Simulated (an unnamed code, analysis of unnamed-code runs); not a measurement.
# The hydrogen interstitial H_i (bond centre, by F) in K2TiF6 (P-3m1) at charge +1, part 2 of 2

Wanted: the geometry of H_i (bond centre, by F) at charge +1 in K2TiF6 (P-3m1), and the states that it brings. We take a cell of 54 host atoms with 1 H put in.

unnamed code; plane-wave PAW DFT, r2SCAN; relaxation and single points of a defect supercell at fixed charge in a uniform background.

So far. Step 2 (Relaxing the atoms, r2SCAN): Among the atoms that came to bonding distance: F21–H55 1.14 Å (from 3.32).

### 3. Single point

Level of this step: plane-wave PAW DFT, r2SCAN; single point of a charged defect supercell on the structure relaxed with r2SCAN; PAW set soft_1 (unnamed code).

This run also reports how far each state near the gap is spread.

File qp1.point/input.yaml:

```yaml
crystal:
  checkpoint: "../qp1.relax_smeared.run"
  host: checkpoint
total_charge: 1
basis:
  ecutwfc: 500
  xc_grid: 2
hamiltonian:
  xc: r2scan
  pseudopotentials: { kind: paw, paw: { folder: soft_1 } }
kpoints:
  mp_grid: { grid: [1, 1, 1] }
scf:
  occupations: { method: fermi_dirac, width: 0.01 }
  max_iter: 60
output:
  forces: true
  eigenvalues: true
  charged_corrections:
    epsilon: [2.35, 2.35, 2.3]
    static_epsilon: [9.48, 9.48, 10.72]
    defect_position: [0.666667, 0.412543, 0.443075]
  eigenstates: { localisation: true }
  populations: true
  band_densities: [{ bands: [v1, v1] }, { bands: [c1, c1] }]
  write_density: true
  write_potential: true
  volumetric_format: npy
  elf: true
checkpoint:
  read: "../qp1.relax_smeared.run"
  write: "../qp1.point.run"
  compress: false
  write_wavefunctions: false
  write_every: 100000
```

The run is started by

```sh
$ dft run input.yaml --threads 4 --pin off --max-ram 11304MiB --backend cpu --events-out ev --progress --plain --runs-dir out
```

Numbers of over 12 decimals in the logs are rounded to 6 here.

The program printed:

```text
[...]
crystal.checkpoint: the structure is that of <dir>, a `relax` run, at its step 17: its result, under r2scan at a charge of 1 e; 55 atoms read, 0 with a starting moment; crystal.structure_sha256 for this input is
[...]
Crystal: 55 atoms, lattice volume = 777.746 Å³
Basis set: ecut = 500 eV, 19761 PW (Γ), exchange–correlation on 150×150×144 points (8 copies of the dense FFT grid, shifted against one another)
Bands: 271, of which v1, the nominal top of the filled ones, is band 216 counted from 1 (215 counted from 0)
Symmetry: 1 space group operations
[...]
k-points: 1
[...]
Stability of the state it starts from, as read at its close in the unpolarized treatment: not read negative (Ritz values of 1 − χ₀K, real part plus size of imaginary part, from 1.1 to 1.5, by its mixing steps under no symmetry)
[...]
SCF iter   1: F=—  HF=-62794.544484 eV  |F-HF|=—  |Δ(HF+E_count)|=         —  Δρ=1.48e-6  dr2=1.45e-8  dr2_τ=1.41e-9  ethr=1.06e-11  ⟨swp⟩=4.0  Hψ=683  notcnv=0
[...]
SCF iter   2: F=-62794.544484 eV  HF=-62794.544484 eV  |F-HF|=5.89e-10  |Δ(HF+E_count)|=   2.86e-9  Δρ=8.59e-7  dr2=6.50e-9  dr2_τ=4.56e-10  ethr=3.36e-12  ⟨swp⟩=7.0  Hψ=1321  notcnv=0
SCF 1 converged in 2 iterations: F = -62794.544484 eV  dr2 = 6.50e-9
[...]
SCF converged after 2 iterations
Free energy (F): -62794.544484 eV
[...]
Internal energy: -62794.544484 eV  (E = F + TS)
E sigma→0 (E₀):  -62794.544484 eV
Fermi energy:    3.791821 eV
[...]
--- Forces (eV/Å), atoms counted from 1 ---
  atom   1  K     -0.00038288    -0.00126434     0.00020884
  atom   2  K     -0.00071130    -0.00019379    -0.00004014
  [... 9 atoms left out ...]
  atom  12  F      0.00023800    -0.00064191    -0.00068544
  [... 2 atoms left out ...]
  atom  15  F      0.00035190     0.00035990    -0.00118074
  [... 1 atom left out ...]
  atom  17  F     -0.00064438     0.00101184    -0.00092028
  [... 3 atoms left out ...]
  atom  21  F      0.00037026    -0.00008437     0.00134914
  [... 14 atoms left out ...]
  atom  36  Ti     0.00080389     0.00028349     0.00337386
  [... 11 atoms left out ...]
  atom  48  F     -0.00009199     0.00054594     0.00065271
  [... 1 atom left out ...]
  atom  50  F      0.00077452     0.00012128    -0.00053658
  [... 3 atoms left out ...]
  atom  54  F     -0.00185720     0.00045919    -0.00141449
  atom  55  H      0.00006564     0.00107339    -0.00045847
  max |Σ_I F_I| component: 4.38e-3 eV/Å
[...]
F Makov-Payne    = n/a  (the rows are of the electrons' constant alone; dft place-levels tells what screens the charge)
[...]
--- Band table (eV) ---
[...]
--- Löwdin populations: 55 sites ---
  site symbol       q [e]
     0      K      8.1431
     1      K      8.1454
  [... 9 atoms left out ...]
    11      F      7.5192
  [... 2 atoms left out ...]
    14      F      7.4937
  [... 1 atom left out ...]
    16      F      7.5138
  [... 3 atoms left out ...]
    20      F      7.4940
  [... 14 atoms left out ...]
    35     Ti     10.2675
  [... 11 atoms left out ...]
    47      F      7.5155
  [... 1 atom left out ...]
    49      F      7.5067
  [... 3 atoms left out ...]
    53      F      7.4654
    54      H      0.5499
  spilling = 0.002681 (of n_electrons = 432.000000)
--- Band densities, each state counted as filled ---
  window                                       electrons  max residual (eV)  cut levels
  bands: [v1, v1]                               2.000000             1.6e-9           0
  bands: [c1, c1]                               2.000000             4.0e-5           0
```

It took 8 s on 4 threads of Arm Neoverse V1, shared host; peak memory 1.2 GiB.

States next to the filling edge at the first k-point, on the run's own zero (eigenstates.tsv). The participation number counts the atoms that a state is spread over, of 55; bands count from 0.

| spin | band | energy (eV) | occupation | participation | largest share on | share |
| --- | --- | --- | --- | --- | --- | --- |
| both | 210 | 1.177 | 2.00 | 15.4 | F49 | 0.10 |
| both | 211 | 1.184 | 2.00 | 20.8 | F51 | 0.07 |
| both | 212 | 1.210 | 2.00 | 20.2 | F13 | 0.07 |
| both | 213 | 1.232 | 2.00 | 18.7 | F52 | 0.08 |
| both | 214 | 1.238 | 2.00 | 21.2 | F40 | 0.07 |
| both | 215 | 1.252 | 2.00 | 18.4 | F18 | 0.08 |
| both | 216 | 6.329 | 0.00 | 3.2 | Ti36 | 0.40 |
| both | 217 | 6.356 | 0.00 | 3.2 | Ti36 | 0.41 |
| both | 218 | 6.375 | 0.00 | 3.2 | Ti9 | 0.40 |
| both | 219 | 6.407 | 0.00 | 3.3 | Ti9 | 0.40 |
| both | 220 | 6.483 | 0.00 | 3.2 | Ti36 | 0.40 |

Under r2SCAN at the zone centre alone, the highest filled state is spread over 18 of 55 atoms, and the lowest empty one, 5.08 eV above it, is spread over 3 of 55 atoms.

Löwdin populations of the atoms near the centre, and their excess over far atoms of the same element, which can also hold differences between inequivalent host sites (the log counts sites from 0):

| atom | distance from the centre (Å) | electrons | excess |
| --- | --- | --- | --- |
| F15 | 0.99 | 7.494 | -0.043 |
| Ti36 | 1.11 | 10.267 | 0.005 |
| H55 | 1.85 | 0.550 | - |
| F50 | 1.94 | 7.507 | -0.031 |
| F48 | 2.03 | 7.516 | -0.022 |
| F17 | 2.15 | 7.514 | -0.023 |
| F12 | 2.17 | 7.519 | -0.018 |
| F54 | 2.92 | 7.465 | -0.072 |

Smooth density of the highest filled band in the bc plane at fractional x = 0.667, through the centre, with atoms of K and Ti and F within 0.45 Å of it.

Ten steps, logarithmic in the rise over the least value, from '_' (-0.13 × 1e-3 Å⁻³) to '@' (6.72 × 1e-3 Å⁻³), each cell a mean:
```
::::::::::::::::::::::::::--==--::::::::::::::::::::::::
::::::::::::::::::::::::--##@@**--::--::::::::::::::::::
::::::::__::::::::::::::==%%@@++::::----::::::__::::::::
::::::::::::::::::::::::--====::::::::::::::::::::::::::
::::::::::::::::::::::::::::::::::::::::::::::::::::::::
::::::::::::::::::::::::::::::::::::::::::::::::::::::::
::::::::::::::::::::::::::::::::::::::::::::::::::::::::
::::::::::--::::::::::::::::::::::::::::::::::::::::::::
..::::::==++::::::::::::::::::::::::::::::::....--::::::
::::::::==--::::::::::::::::::::::::::::::::::__----::::
::::::::::::::::::::::::::::::::::::::::::::::::::::::::
::::::::::::::::::::::::::::::::::::::::::::::::::::::::
::::::::::::::::::::::::::::::::::::::::::::::::::::::::
::::::::::::::::::::::::::::::::::::::..::----::--::::::
::::::::::::::::::::::::------::::..::::::----__--::::::
::::::::::::::::::::::::====--::::::::::::::::..::::::::
::::::::::::::::::::::::::::::::::::::::::::::::::::::::
::::::::::::::::::::::::::::::::::::::::::::::::::::::::
::::::::::::::::::::::::::::::::::::::::::::::::::::::::
::::::::::----::::::::::::::::::::::::::::::::::::::::::
..::::==####==::::::::::::::..::::----::::::::::--::::--
::..--**@@@@++::::::::::::::__::::::::::::::::::::::::::
::::::==****--::::::::::::::::::::::::::::::::::::::::::
::::::::----::::::::::::::::::::::::::::::::::::::::::::
```
Columns run along b (9.9 Å), rows up along c (9.2 Å). Atoms in or near the plane, at fractional coordinates: K at (0.99, 0.35), K at (0.68, 0.14), Ti at (0.32, 0.99), F at (0.48, 0.36), F at (0.17, 0.11), K at (0.99, 0.86), K at (0.67, 0.66), Ti at (0.32, 0.51), F at (0.50, 0.90), F at (0.18, 0.63).

Smooth density of the lowest empty band in the bc plane at fractional x = 0.667, through the centre, with atoms of K and Ti and F within 0.45 Å of it.

Values in units of 1e-1 Å⁻³, 13 rows by 16 columns, each cell a mean:
```
0.0 0.0 0.0 0.0 1.0 5.5 0.9 0.1 0.2 0.0 0.0 0.0 0.0 0.0 0.0 0.0
0.0 0.0 0.0 0.0 0.4 1.3 0.2 0.2 0.3 0.0 0.0 0.0 0.0 0.0 0.0 0.0
0.0 0.0 0.0 0.0 0.0 0.1 0.0 0.0 0.0 0.0 0.0 0.0 0.0 0.0 0.0 0.0
0.0 0.0 0.1 0.1 0.0 0.0 0.0 0.0 0.0 0.0 0.0 0.0 0.0 0.0 0.0 0.0
0.0 0.0 0.5 0.4 0.3 0.8 0.1 0.0 0.0 0.0 0.0 0.0 0.0 0.0 0.0 0.0
0.0 0.0 0.2 0.2 2.3 5.7 0.8 0.1 0.0 0.0 0.0 0.0 0.0 0.0 0.0 0.0
0.0 0.0 0.0 0.6 4.0 7.1 2.1 0.2 0.0 0.0 0.0 0.0 0.0 0.0 0.0 0.0
0.0 0.0 0.0 0.0 0.9 2.7 0.2 0.0 0.0 0.0 0.0 0.0 0.0 0.0 0.0 0.0
0.0 0.0 0.0 0.0 0.0 0.1 0.0 0.1 0.0 0.0 0.0 0.0 0.0 0.0 0.0 0.0
0.0 0.0 0.0 0.0 0.0 0.0 0.0 0.0 0.0 0.0 0.0 0.0 0.0 0.0 0.0 0.0
0.0 0.0 0.0 0.1 0.0 0.1 0.0 0.0 0.0 0.0 0.0 0.0 0.0 0.0 0.0 0.0
0.0 0.0 0.3 0.2 0.5 1.8 0.2 0.0 0.0 0.0 0.0 0.0 0.0 0.0 0.0 0.0
0.0 0.0 0.0 0.1 1.3 6.3 1.2 0.1 0.0 0.0 0.0 0.0 0.0 0.0 0.0 0.0
```
Columns run along b (9.9 Å), rows up along c (9.2 Å). Atoms in or near the plane, at fractional coordinates: K at (0.99, 0.35), K at (0.68, 0.14), Ti at (0.32, 0.99), F at (0.48, 0.36), F at (0.17, 0.11), K at (0.99, 0.86), K at (0.67, 0.66), Ti at (0.32, 0.51), F at (0.50, 0.90), F at (0.18, 0.63).

Electrostatic potential energy in the bc plane at fractional x = 0.667, through the centre, with atoms of K and Ti and F within 0.45 Å of it. With pseudopotentials it is smooth inside the atoms' cores, unlike the true potential.

Ten even steps from '0' (-41 eV) to '9' (10 eV), each cell a mean:
```
8899997300036668999999999988
3589998521254004999999999853
0268999876784003999999998620
0268999998998447999999998620
1479999999999999999999999741
6789999999999999987789999876
9999889999999999852247999999
9997325899999999620016899999
9995002777889999620026899999
9997213533478999852247999999
9999876200148999987789999999
9999986100037999999999999999
8899986300158999999999999988
4689998643576579999999999864
0268999887872027999999999730
0168999999971017999999998620
1379999999985359999999999741
5789999999988899998889999875
8999999999998899875457899998
9999768999999999841015899999
9996104888899999730004899999
9995102765678999852025899999
9998435520158999986568999999
9999987300027999999899999999
```
Columns run along b (9.9 Å; values clipped at the 3rd and 97th percentile), rows up along c (9.2 Å). Atoms in or near the plane, at fractional coordinates: K at (0.99, 0.35), K at (0.68, 0.14), Ti at (0.32, 0.99), F at (0.48, 0.36), F at (0.17, 0.11), K at (0.99, 0.86), K at (0.67, 0.66), Ti at (0.32, 0.51), F at (0.50, 0.90), F at (0.18, 0.63).

From the caveats of place-levels on the r2SCAN run of this state at the zone centre alone, each cut to its opening words:

- charge +1: it parts from the run at its places by a charge that spreads by about 3.6 Å along one vector (1.6 Å or more is wide), by its potential at epsilon [2.35, 2.35, [...]
- charge +1: its only k-point is the zone centre, where a defect's energies can be off by tenths of an eV or more
- charge +1: its displacements don't fall off away from the defect: farther atoms stand 0.086 Å off the host's places

### 4. Outcome

| Item | Value |
| --- | --- |
| charge | +1 |
| total moment | none, the run has no spin polarisation |
| energy gained in the first finished relaxation of this state as set up | 18.15 eV, from the start as set up |
| largest displacement from the places given at the start | 1.85 Å |
| neighbours of H55 | F 1.14, F 1.14, F 2.42, F 2.42, Ti 2.70, Ti 2.70, K 2.74, K 2.74 Å |
| highest filled state at the first k-point | spread over 18 of 55 atoms |
| lowest empty state at the first k-point | 5.08 eV above it, spread over 3 of 55 atoms |

In words: At charge +1 the cell relaxes by 18.15 eV from its start (a figure that depends in part on that start) in its first finished relaxation; after the last one (r2SCAN) atoms stand up to 1.85 Å from the places given at the start; at the first k-point the highest filled state is spread over 18 of 55 atoms and the lowest empty one lies 5.08 eV above it. place-levels (r2SCAN) holds charge +1 at 0 μB, and puts (+1/0) at 4.98 eV above the valence top, with a gap of 5.47 eV. The energy fell by 18.155 eV from the randomly displaced start; against the sites as typed, H55 ends farthest off, by 1.85 Å, once the mean shift is taken out. H55 ends 1.85 Å from where it was put, so the defect's name tells the start alone. Against a neutral run at the same places, place-levels reads the difference in charge as wide (3.59 Å where it is widest against the cell, wide from 1.59 Å); the carrier so read can be that of either run. Keep in mind: sampling at the zone centre alone can move energies of charged and open-shell states by tenths of an eV or more in cells of this size; r2SCAN makes the gap too small and tends to spread out bound carriers.

[Logs are printed without paths, hosts, clocks, repeated set-up lines and the standing remarks that a program may print on its own settings, such as how far it seeks lower states.]

[Hosts, paths, dates, database ids (printed as entryN), source tags and the programs' standing remarks are cut or masked in the printed files.]

[A defect's name tells the site on which it was built; relaxed atoms can leave that site.]

[For some hosts the program warned that the k-mesh of the response run may be too coarse for force constants and the static dielectric constant; such warnings are not shown here.]
